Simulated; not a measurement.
# LaAg (Pm-3m): a soft mode frozen in

Which phase does LaAg (Pm-3m) fall into along its unstable mode, and how much energy does it gain?

Calculated with an electronic-structure code; DFT PBEsol, scalar-relativistic, plane waves, PAW; PAW set soft_1.

## (1) The structure

Symmetry: Pm-3m, No. 221, cubic system. Conventional cell: a = 3.753 Å, b = 3.753 Å, c = 3.753 Å, α = 90.00°, β = 90.00°, γ = 90.00°. Nearest to La lie 8 Ag at 3.25 Å. Nearest to Ag lie 8 La at 3.25 Å. Farther neighbours are not listed.

## (2) Phonons on a q mesh

The cell comes from relaxations at this level that are not shown. Stability and thermal properties need the whole zone. Linear response on a 4×4×4 q mesh gives force constants as far as a supercell of that size would.

Contents of input.yaml:

```yaml
crystal:
  lattice:
    - [3.7526062995, 0.0, 0.0]
    - [0.0, 3.7526062995, 0.0]
    - [0.0, 0.0, 3.7526062995]
  atoms:
    - { symbol: La, position: [0.5, 0.5, 0.5] }
    - { symbol: Ag, position: [0.0, 0.0, 0.0] }
kpoints:
  mp_grid: { grid: [12, 12, 12] }
hamiltonian:
  xc: pbesol
  pseudopotentials: { kind: paw, paw: { folder: soft_1 }, xc_functional: pbe }
scf:
  occupations: { method: methfessel_paxton, width: 0.2 }
output:
  eigenvalues: true
phonons:
  method: dfpt
  qmesh: [4, 4, 4]
  temperatures: { t_max: 1000, t_step: 50 }
  qpath:
    path:
      - [[0.0, 0.0, 0.0], [0.0, 0.5, 0.0], [0.5, 0.5, 0.0], [0.0, 0.0, 0.0], [0.5, 0.5, 0.5], [0.0, 0.5, 0.0]]
      - [[0.5, 0.5, 0.5], [0.5, 0.5, 0.0]]
    npoints: 10
```

The run is started by

```console
$ dft run input.yaml --threads 4 --pin off --max-ram 10240MiB --backend cpu --events-out ev --progress --plain --runs-dir out
```

Numbers of over 12 decimals in the logs are rounded to 6 here.

The program printed:

```text
Engine: dft, aarch64-unknown-linux-gnu
Pseudopotentials: kind: paw
Pseudopotential: La, paw, valence charge 11, recommended cutoff 420 eV (normal), soft_1/La.paw
Pseudopotential: Ag, paw, valence charge 19, recommended cutoff 420 eV (normal), soft_1/Ag.paw
Functional definition: PBEsol
  exchange = pbesol_x
  correlation = pbesol_c
Crystal: 2 atoms, lattice volume = 52.844 Å³
Basis set: ecut = 420 eV, 1021 PW (Γ), exchange–correlation on 54×54×54 points (8 copies of the dense FFT grid, shifted against one another)
Bands: 19, of which v1, the nominal top of the filled ones, is band 15 counted from 1 (14 counted from 0)
Symmetry: 48 space group operations
k-points: 84 of 1728
Non-local potential: La, projectors of the file, l = 0: 3, l = 1: 2, l = 2: 2, l = 3: 3
Non-local potential: Ag, projectors of the file, l = 0: 3, l = 1: 2, l = 2: 2, l = 3: 1
PAW form: soft (Blöchl's): semilocal exchange-correlation on the pseudo side does not see the compensation charge
PAW frozen core: La, regenerated for the run's functional, and the local potential with it (the file was generated under x = pbe(κ = 0.804, μ = 0.219515), c = pbe(β = 0.066725))
PAW frozen core: Ag, regenerated for the run's functional, and the local potential with it (the file was generated under x = pbe(κ = 0.804, μ = 0.219515), c = pbe(β = 0.066725))
PAW one-centre angular grid: La, 590 points (default); XC on 64 Gauss nodes
PAW one-centre angular grid: Ag, 590 points (default); XC on 64 Gauss nodes
Initial density: superposition of atomic densities (chi_scale 0.1, normalization cell, long waves kept (reshape's long-wave potential 0.00 eV rms))
Initial wavefunctions: pseudopotential atomic-orbital guess
Functional: x = pbesol(κ = 0.804, μ = 0.123457), c = pbesol(β = 0.046)
SCF iter   1: F=—  HF=-13689.247779 eV  |F-HF|=—  |Δ(HF+E_count)|=         —  Δρ=2.43e-1  dr2=5.18e1  ethr=3.10e-3  ⟨swp⟩=5.9  Hψ=21690  notcnv=0  defer=19
automatic band count: the SCF goes on with 23 bands, as 19 were too few: the levels above may hold too much charge
automatic band count: the SCF goes on with 31 bands, as 23 were too few: they end inside the smearing window of the response
preconditioner: auto → Kerker (q_TF=auto, 2.483 Å⁻¹)  [metal: Δε(μ)=0.003 eV  Ē_g=10.339 eV  σ=0.200 eV  W_gap=0.01  n_scr=18 (ndim 8)  ℏωp=22.8 eV  f_vac=0.000  D(μ)=4.92/eV (n_scr^D=80)]
SCF iter   2: F=—  HF=-13686.404333 eV  |F-HF|=—  |Δ(HF+E_count)|=    2.84e0  S|Δr|=    0.00e0  Δρ=1.35e-1  dr2=1.68e1  ethr=3.10e-3  ⟨swp⟩=2.2  Hψ=4969  notcnv=0  defer=275
SCF iter   3: F=—  HF=-13684.868654 eV  |F-HF|=—  |Δ(HF+E_count)|=    1.54e0  S|Δr|=    0.00e0  Δρ=6.24e-2  dr2=3.73e0  ethr=3.10e-3  ⟨swp⟩=2.0  Hψ=4307  notcnv=0  defer=283
SCF iter   4: F=—  HF=-13684.342727 eV  |F-HF|=—  |Δ(HF+E_count)|=   5.26e-1  S|Δr|=    0.00e0  Δρ=2.34e-2  dr2=4.28e-1  ethr=3.10e-3  ⟨swp⟩=2.3  Hψ=4159  notcnv=0  defer=292
SCF iter   5: F=—  HF=-13684.250203 eV  |F-HF|=—  |Δ(HF+E_count)|=   9.25e-2  S|Δr|=    0.00e0  Δρ=9.77e-3  dr2=7.32e-2  ethr=1.43e-3  ⟨swp⟩=2.0  Hψ=4013  notcnv=0  defer=316
SCF iter   6: F=—  HF=-13684.226451 eV  |F-HF|=—  |Δ(HF+E_count)|=   2.38e-2  S|Δr|=    0.00e0  Δρ=2.65e-3  dr2=4.33e-3  ethr=2.44e-4  ⟨swp⟩=2.0  Hψ=4033  notcnv=0  defer=318
SCF iter   7: F=—  HF=-13684.225335 eV  |F-HF|=—  |Δ(HF+E_count)|=   1.12e-3  S|Δr|=    0.00e0  Δρ=1.31e-3  dr2=1.54e-3  ethr=1.44e-5  ⟨swp⟩=2.0  Hψ=4086  notcnv=0  defer=318
SCF iter   8: F=—  HF=-13684.225040 eV  |F-HF|=—  |Δ(HF+E_count)|=   2.96e-4  S|Δr|=    0.00e0  Δρ=5.43e-4  dr2=2.95e-4  ethr=5.12e-6  ⟨swp⟩=1.2  Hψ=2343  notcnv=0  defer=318
SCF iter   9: F=—  HF=-13684.224967 eV  |F-HF|=—  |Δ(HF+E_count)|=   7.33e-5  S|Δr|=    0.00e0  Δρ=7.33e-5  dr2=2.90e-6  ethr=9.84e-7  ⟨swp⟩=2.5  Hψ=2902  notcnv=0  defer=318
SCF iter  10: F=—  HF=-13684.224963 eV  |F-HF|=—  |Δ(HF+E_count)|=   3.79e-6  S|Δr|=    0.00e0  Δρ=2.25e-5  dr2=4.75e-7  ethr=9.66e-9  ⟨swp⟩=2.0  Hψ=3451  notcnv=0  defer=318
SCF iter  11: F=—  HF=-13684.224963 eV  |F-HF|=—  |Δ(HF+E_count)|=   1.06e-7  S|Δr|=    0.00e0  Δρ=7.82e-6  dr2=5.71e-8  ethr=1.58e-9  ⟨swp⟩=1.6  Hψ=2478  notcnv=0  defer=318
SCF iter  12: F=—  HF=-13684.224963 eV  |F-HF|=—  |Δ(HF+E_count)|=   1.54e-8  S|Δr|=    0.00e0  Δρ=8.35e-7  dr2=4.90e-10  ethr=1.90e-10  ⟨swp⟩=2.2  Hψ=2910  notcnv=0  defer=318
SCF iter  13: F=-13684.224963 eV  HF=-13684.224963 eV  |F-HF|=5.46e-12  |Δ(HF+E_count)|=  2.13e-10  S|Δr|=    0.00e0  Δρ=1.10e-7  dr2=6.87e-12  ethr=1.00e-12  ⟨swp⟩=11.7  Hψ=14974  notcnv=0
SCF 1 converged in 13 iterations: F = -13684.224963 eV  dr2 = 6.87e-12
  greatest PAW one-centre occupation: 1.001 electrons in one spin orbital (limit 2), on the Ag atom at site 1 (counted from 0), in its partial waves of l = 0
Initial density: read from a saved state, or passed on in memory by an earlier SCF of this step, an earlier step, the calling program or the single point that the run made first
iter 1 solved again at ethr=2.47e-8 eV; its pass at ethr=3.10e-3 eV (dr2=7.40e-6 eV) is discarded
SCF iter   1: F=—  HF=-13684.224961 eV  |F-HF|=—  |Δ(HF+E_count)|=         —  Δρ=1.44e-7  dr2=5.93e-12  ethr=2.47e-8  ⟨swp⟩=3.9  Hψ=11563  notcnv=0
eigensolver tolerance schedule: the retry pair's looser diagonalisation over-reported the residual by 1249536.14 of it (diagonalisation noise at an unbounded share of the residual, at the tolerance the schedule requests for it); recorded, not acted on — ethr = c·dr2/N_el stays at c = 1.0e-1
preconditioner: auto → Kerker (q_TF=auto, 2.483 Å⁻¹)  [metal: Δε(μ)=0.011 eV  Ē_g=8.929 eV  σ=0.200 eV  W_gap=0.05  n_scr=18 (ndim 8)  ℏωp=22.8 eV  f_vac=0.000  D(μ)=1.97/eV (n_scr^D=18)]
SCF iter   2: F=—  HF=-13684.224963 eV  |F-HF|=—  |Δ(HF+E_count)|=   2.01e-6  S|Δr|=    0.00e0  Δρ=9.60e-8  dr2=3.35e-12  ethr=1.00e-12  ⟨swp⟩=6.1  Hψ=7114  notcnv=0
SCF iter   3: F=-13684.224963 eV  HF=-13684.224963 eV  |F-HF|=3.64e-12  |Δ(HF+E_count)|=  1.82e-12  S|Δr|=    0.00e0  Δρ=5.33e-8  dr2=9.64e-13  ethr=1.00e-12  ⟨swp⟩=1.0  Hψ=3544  notcnv=0
SCF 2 converged in 3 iterations: F = -13684.224963 eV  dr2 = 9.64e-13
phonons: the bands overlap, so this run is a metal and interpolates without the dipole-dipole term. If the crystal is really an insulator or semiconductor, its LO-TO splitting is missing
NSCF: frozen V_eff on 84 k-points
WARN: eigensolver did not converge (k=0): 1 band(s) unlocked after 20 sweeps at ethr=1.46e-12 eV (storage-precision floor; scheduled 1.00e-12 eV) (lowest unlocked band 30, counted from 0; max residual 1.46e-4 eV among the unlocked bands, 1.46e-4 eV over every band; other slots of this pass that fall short are told together in one closing line; warning suppressed until the next SCF loop or pass starts)
WARN: eigensolver did not converge in 2 slots of this pass, the one above among them; of largest residual over every band (k=0): 1 band(s) unlocked (lowest unlocked band 30, counted from 0; max residual 1.46e-4 eV among the unlocked bands, 1.46e-4 eV over every band); of lowest unlocked band (k=0): band 30
NSCF: frozen V_eff on 196 k-points
DFPT response loops at q = (0, 0, 0) (fractional): preconditioner auto → Kerker (q_TF=auto, 2.483 Å⁻¹) (partly filled bands, converged f_vac=0.000); β = 1.00, the filter's whole step (`scf.mixing.beta` (0.50) is not read by the response loops under this deck's `scf.mixing.preconditioner`; to damp them name `kerker` or `kerker_dos`, under which they read `scf.mixing.beta`, and type it under 1.00, their step now; both keys bind the ground state too); Broyden in place of MSR1
NSCF: frozen V_eff on 1176 k-points
DFPT response loops at q = (0, 0, 0.25) (fractional): mixed as the last ones told, above
NSCF: frozen V_eff on 686 k-points
DFPT response loops at q = (0, 0, -0.5) (fractional): mixed as the last ones told, above
NSCF: frozen V_eff on 2016 k-points
DFPT response loops at q = (0, 0.25, 0.25) (fractional): mixed as the last ones told, above
NSCF: frozen V_eff on 1176 k-points
DFPT response loops at q = (0, 0.25, -0.5) (fractional): mixed as the last ones told, above
NSCF: frozen V_eff on 686 k-points
DFPT response loops at q = (0, -0.5, -0.5) (fractional): mixed as the last ones told, above
NSCF: frozen V_eff on 1872 k-points
DFPT response loops at q = (0.25, 0.25, 0.25) (fractional): mixed as the last ones told, above
NSCF: frozen V_eff on 2016 k-points
DFPT response loops at q = (0.25, 0.25, -0.5) (fractional): mixed as the last ones told, above
NSCF: frozen V_eff on 1176 k-points
DFPT response loops at q = (0.25, -0.5, -0.5) (fractional): mixed as the last ones told, above
NSCF: frozen V_eff on 392 k-points
DFPT response loops at q = (-0.5, -0.5, -0.5) (fractional): mixed as the last ones told, above
SCF converged after 13 iterations
Stability not checked: this state was not tested for a lower state beside it, because cold or Methfessel-Paxton smearing, or corrected tetrahedra, fill the levels in a way that the test cannot read (fill_not_monotonic; see scf.lower_state_search)
Free energy (F): -13684.224963 eV
Harris-Foulkes:  -13684.224963 eV  (|F-HF|=5.46e-12)
Internal energy: -13684.227410 eV  (E = F + TS)
E sigma→0 (E₀):  -13684.225575 eV
Entropy (-TS):   0.002447 eV (1.224 meV/atom)
Fermi energy:    13.383075 eV
--- Per-component energies (eV) ---
  E_band       = -339.651831
  E_kinetic    = 653.409223
  E_local      = -3159.399839  (includes V_loc(G=0)·N_el)
  E_nonlocal   = 122.752240
  E_hartree    = 1481.991922
  E_xc         = -300.061808
  E_vxc        = -345.756589  (∫ρ·V_xc dr)
  E_paw        = -9216.412073  (= ΣΔE_a)
  E_vpaw       = -574.641166  (= ΣTr[D̂ρ^β])
  E_aug_tail   = 0.000362  (compensation charges beyond the density's cutoff)
  E_ewald      = -3266.999214
  E_core_change = 0.491776  (= ΣΔE_core)
  E_smearing   = 0.002447  (= −TS)
  E_closure    = -0.000000  (closes the sum)
  Σ components = -13684.224963   (vs F -13684.224963, Δ=0.00e0)
--- Band table (eV; the first three rows and the last of 84) ---
  k-point 0: bands = [... 11 lower, 8.6888, 8.6888, 8.6888, 13.5466, 13.5466, 14.9678, 14.9678, 14.9678, ... 12 higher]
  k-point 1: bands = [... 11 lower, 8.6871, 8.6871, 8.6924, 13.5262, 13.6065, 14.9269, 14.9658, 14.9658, ... 12 higher]
  k-point 2: bands = [... 11 lower, 8.6833, 8.6833, 8.7024, 13.4692, 13.7282, 14.8062, 14.9558, 14.9558, ... 12 higher]
  k-point 83: bands = [... 11 lower, 9.1010, 9.1010, 11.5995, 11.5995, 11.5995, 13.4475, 15.0191, 15.0191, ... 12 higher]
--- Phonons (Γ-DFPT): 2 representative perturbations + reference (Σ response iterations 6) ---
  ASR residual: 2.257e-5 → 0.000e0 eV/Å²; symmetrization residual: 3.629e-6 eV/Å²
  ASR residual per site (eV/Å²): 1.45e-5 2.26e-5
  Γ frequencies (cm⁻¹): 0.00 0.00 0.00 103.69 103.69 103.69
--- Phonons (arbitrary-q DFPT): 10 irreducible q on the 4×4×4 mesh ---
  q = [0.0000, 0.0000, 0.0000] (star 1, of the zone-centre solve; hermiticity 3.02e-6, symmetrization 2.93e-11): -0.00 -0.00 -0.00 103.69 103.69 103.69
  q = [0.0000, 0.0000, 0.2500] (star 6, 4 solved perturbations in 1848 linear systems a pass and spin channel, the states on 588 of 1728 k-point pairs; hermiticity 8.19e-6, symmetrization 6.72e-13): 36.07 36.07 60.27 96.90 96.90 97.51
  q = [0.0000, 0.0000, -0.5000] (star 3, 4 solved perturbations in 1078 linear systems a pass and spin channel, the states on 343 of 1728 k-point pairs; hermiticity 1.09e-13, symmetrization 4.13e-12): 64.70 64.70 70.80 79.50 79.50 99.52
  q = [0.0000, 0.2500, 0.2500] (star 12, 4 solved perturbations in 3108 linear systems a pass and spin channel, the states on 1008 of 1728 k-point pairs; hermiticity 3.66e-6, symmetrization 8.29e-13): 26.50 45.30 72.55 86.64 89.12 103.22
  q = [0.0000, 0.2500, -0.5000] (star 12, 6 solved perturbations on 588 of 1728 k-point pairs; hermiticity 1.54e-6, symmetrization 1.91e-13): 23.75 47.50 57.37 77.40 95.44 106.22
  q = [0.0000, -0.5000, -0.5000] (star 3, 4 solved perturbations in 1078 linear systems a pass and spin channel, the states on 343 of 1728 k-point pairs; hermiticity 4.72e-6, symmetrization 6.76e-13): -23.22 -23.22 53.36 75.33 107.14 107.14
  q = [0.2500, 0.2500, 0.2500] (star 8, 2 solved perturbations on 936 of 1728 k-point pairs; hermiticity 1.97e-6, symmetrization 4.85e-12): 43.39 43.39 55.70 91.94 94.80 94.80
  q = [0.2500, 0.2500, -0.5000] (star 12, 4 solved perturbations in 3108 linear systems a pass and spin channel, the states on 1008 of 1728 k-point pairs; hermiticity 1.47e-6, symmetrization 2.29e-12): 29.66 46.52 68.76 74.27 91.30 102.07
  q = [0.2500, -0.5000, -0.5000] (star 6, 4 solved perturbations in 1848 linear systems a pass and spin channel, the states on 588 of 1728 k-point pairs; hermiticity 4.18e-7, symmetrization 1.35e-12): 34.58 34.58 64.26 72.00 101.17 101.17
  q = [-0.5000, -0.5000, -0.5000] (star 1, 2 solved perturbations on 196 of 1728 k-point pairs; hermiticity 6.57e-14, symmetrization 2.93e-11): 64.76 64.76 64.76 95.70 95.70 95.70
  sum rule: each row above includes the acoustic sum rule's correction from the zone centre's row sums; it moved no ω² by more than (0.24 cm⁻¹)²
  mesh force constants: q→R imaginary residual 3.10e-18; ASR residual 2.257e-5 → 0.000e0 eV/Å²; symmetrization residual 2.220e-15 eV/Å²
  interpolated dispersion: 62 rows × 6 modes
  density of states and harmonic sums: on the 16×16×16 q-mesh, interpolated from the force constants of a 4×4×4 supercell (no non-analytic term)
  largest difference from the sums on the solved wave vectors: F 2.71e-2 eV, S 3.24e-5 and C_V 5.53e-6 eV/K
  zero-point energy: 0.025653 eV/cell   skipped modes (ω ≤ 0): 23, of them read as no rigid motion or as one in doubt: 20 (7.764e-2 modes/cell left out, lowest -23.22 cm⁻¹)   left out of the sums: 1.31e-2 of the cell's modes: C_V's classical limit lies that fraction below 3 k_B per atom; for a crystal, a wire or a layer, F and S can be off by more, and a phonons.interpolated_qmesh denser along its periods is the remedy for the sampling
```

It took 7.4 min on 4 threads of Arm Neoverse V2, shared host; peak memory 3.2 GiB.

The column dr2 measures how far the density is from self-consistency, as an energy; F and HF (Harris–Foulkes) agree once it is small.

This step gave:

```
volume per atom                                         : 26.42 Å³
gap on the k-mesh                                       : 0 eV
sum-rule residual before enforcement                    : 2.26e-5 eV/Å²
lowest frequency on the path                            : -23.22 cm⁻¹
point group                                             : m-3m
highest frequency on the path or at a solved wavevector : 107.1 cm⁻¹
highest optical mode at the zone centre (no LO-TO term) : 103.7 cm⁻¹
lowest optical zone-centre mode                         : 103.7 cm⁻¹
lowest mode on the q mesh (acoustic modes at Γ apart)   : -23.22 cm⁻¹
```

Frequencies (cm⁻¹) solved at each irreducible wavevector; negative means imaginary. Frequencies by wavevector, by row:

| q in reciprocal lattice units | star | mode 1 | mode 2 | mode 3 | mode 4 | mode 5 | mode 6 |
| --- | --- | --- | --- | --- | --- | --- | --- |
| 0 0 0 | 1 | 0 | 0 | 0 | 103.7 | 103.7 | 103.7 |
| 0 0 0.25 | 6 | 36.1 | 36.1 | 60.3 | 96.9 | 96.9 | 97.5 |
| 0 0 -0.5 | 3 | 64.7 | 64.7 | 70.8 | 79.5 | 79.5 | 99.5 |
| 0 0.25 0.25 | 12 | 26.5 | 45.3 | 72.5 | 86.6 | 89.1 | 103.2 |
| 0 0.25 -0.5 | 12 | 23.8 | 47.5 | 57.4 | 77.4 | 95.4 | 106.2 |
| 0 -0.5 -0.5 | 3 | -23.2 | -23.2 | 53.4 | 75.3 | 107.1 | 107.1 |
| 0.25 0.25 0.25 | 8 | 43.4 | 43.4 | 55.7 | 91.9 | 94.8 | 94.8 |
| 0.25 0.25 -0.5 | 12 | 29.7 | 46.5 | 68.8 | 74.3 | 91.3 | 102.1 |
| 0.25 -0.5 -0.5 | 6 | 34.6 | 34.6 | 64.3 | 72 | 101.2 | 101.2 |
| -0.5 -0.5 -0.5 | 1 | 64.8 | 64.8 | 64.8 | 95.7 | 95.7 | 95.7 |

Interpolated from a 4×4×4 q mesh. Phonon branches along the path, in cm⁻¹:

| point | branch 1 | branch 2 | branch 3 | branch 4 | branch 5 | branch 6 |
| --- | --- | --- | --- | --- | --- | --- |
| Γ | 0 | 0 | 0 | 104 | 104 | 104 |
| halfway | 36 | 36 | 60 | 97 | 97 | 98 |
| X | 65 | 65 | 71 | 80 | 80 | 100 |
| halfway | 24 | 48 | 57 | 77 | 95 | 106 |
| M | -23 | -23 | 53 | 75 | 107 | 107 |
| halfway | 26 | 45 | 73 | 87 | 89 | 103 |
| Γ | 0 | 0 | 0 | 104 | 104 | 104 |
| halfway | 43 | 43 | 56 | 92 | 95 | 95 |
| R | 65 | 65 | 65 | 96 | 96 | 96 |
| halfway | 30 | 46 | 69 | 74 | 91 | 102 |
| X | 65 | 65 | 71 | 80 | 80 | 100 |
| jump to R | 65 | 65 | 65 | 96 | 96 | 96 |
| halfway | 35 | 35 | 64 | 72 | 101 | 101 |
| M | -23 | -23 | 53 | 75 | 107 | 107 |

The phonon branches as a text plot (rows in cm⁻¹):

```
    104 |**       *******************               ****      ***
     99 |  *******  *     *    **    ***    *   ****    ** ***
     94 |    *     *       ** **    *   **** ********     *
     88 |     *   *          *             **    *   **
     83 |      *           ** *      ***          *    *   *
     77 |       ***********                          *****     **
     72 |     ***            **      ***           **    *  ***
     66 |    *  ***                          ****** ******** *
     61 |   *  * ***       **  *            **  *     *   *
     56 |          ********             *  *     *      *     ***
     50 |     *            **       *    ** *     *  *     *
     45 |    *    *       *  *          ****      ***  *    *
     39 |  *                  * *      *
     34 |   *      **                              *  *      *
     28 | *                  ***     **             **
     23 |  *         *   * **  * * **
     18 |                       *
     12 |**         *     *      * *
      7 |*                                                    *
      1 |                         *
     -4 |             *
    -10 |
    -15 |            *  **                                     *
    -20 |             ***                                       *
         Γ      X      M          Γ            R        X|R     M
```

Symmetry leaves 10 wavevectors to solve. The lowest mode among them, the acoustic zeros apart, lies at q = (0, -0.5, -0.5) and is imaginary, 23.2i cm⁻¹, so the energy falls along it.

## (3) The mode frozen in, largest atomic shift 0 Å

The mode followed lies at q = (0, -0.5, -0.5) with frequency 23.2i cm⁻¹ and is 2-fold degenerate, the softest among the wavevectors solved. At small amplitude the distorted cell has space group no. 51 by a symmetry search on the positions. The undistorted cell that holds it gives the zero of energy on the same k mesh.

System of this step: LaAg. Symmetry: Pm-3m, No. 221, cubic system. Conventional cell: a = 3.753 Å, b = 3.753 Å, c = 3.753 Å, α = 90.00°, β = 90.00°, γ = 90.00°. Nearest to La lie 8 Ag at 3.25 Å. Ag has 8 La at 3.25 Å nearest. Farther neighbours are not listed.

input.yaml, the sections that differ from step 2:

```yaml
crystal:
  lattice:
    - [-3.7526062995, 0.0, 0.0]
    - [0.0, -3.7526062995, -3.7526062995]
    - [0.0, -3.7526062995, 3.7526062995]
  atoms:
    - { symbol: La, position: [0.5, 0.0, 0.5] }
    - { symbol: La, position: [0.5, 0.5, 0.0] }
    - { symbol: Ag, position: [0.0, 0.5, 0.5] }
    - { symbol: Ag, position: [0.0, 0.0, 0.0] }
kpoints:
  mp_grid: { grid: [12, 8, 8] }
output:
  forces: true
  stress: true
  eigenvalues: true
# hamiltonian, scf: as in step 2
# phonons: removed
```

The program printed:

```text
[...]
Crystal: 4 atoms, lattice volume = 105.689 Å³
Basis set: ecut = 420 eV, 2045 PW (Γ), exchange–correlation on 54×72×72 points (8 copies of the dense FFT grid, shifted against one another)
Bands: 36, of which v1, the nominal top of the filled ones, is band 30 counted from 1 (29 counted from 0)
Symmetry: 32 space group operations
[...]
k-points: 105 of 768
[...]
k-point 0: bands = [... 26 lower, 9.0886, 10.7172, 13.5457, 13.5466, 14.2439, 14.2439, 14.2640, 14.9516, ... 20 higher]
  k-point 1: bands = [... 26 lower, 9.0503, 10.7327, 13.5471, 13.5945, 13.7142, 14.2773, 14.6258, 14.9148, ... 20 higher]
  k-point 2: bands = [... 26 lower, 8.9411, 10.7324, 13.1784, 13.5594, 13.7375, 14.3574, 14.7109, 14.7144, ... 20 higher]
  k-point 104: bands = [... 26 lower, 10.7168, 10.7168, 14.2439, 14.2439, 14.2464, 14.2464, 14.2664, 14.2664, ... 20 higher]
[key lines of the parts left out:]
SCF converged after 11 iterations
Free energy (F): -27368.447066 eV
Fermi energy:    13.370296 eV
P = ⅓ Tr σ = -0.0033 GPa (-0.033 kbar)
```

Elapsed: 9.6 s, on 4 threads; peak memory 0.74 GiB; 37 s of CPU time.

This step gave:

```yaml
pressure: -0.003307 GPa
energy_from_the_undistorted_cell: 0 meV/atom
```

The run ends at a pressure of 0.00 GPa.

(Part 1 of 3 ends here.)

[Logs are printed without paths, hosts, clocks, repeated set-up lines and the standing remarks that a program may print on its own settings, such as how far it seeks lower states.]

[Hosts, paths, dates, database ids (printed as entryN), source tags and the programs' standing remarks are cut or masked in the printed files.]
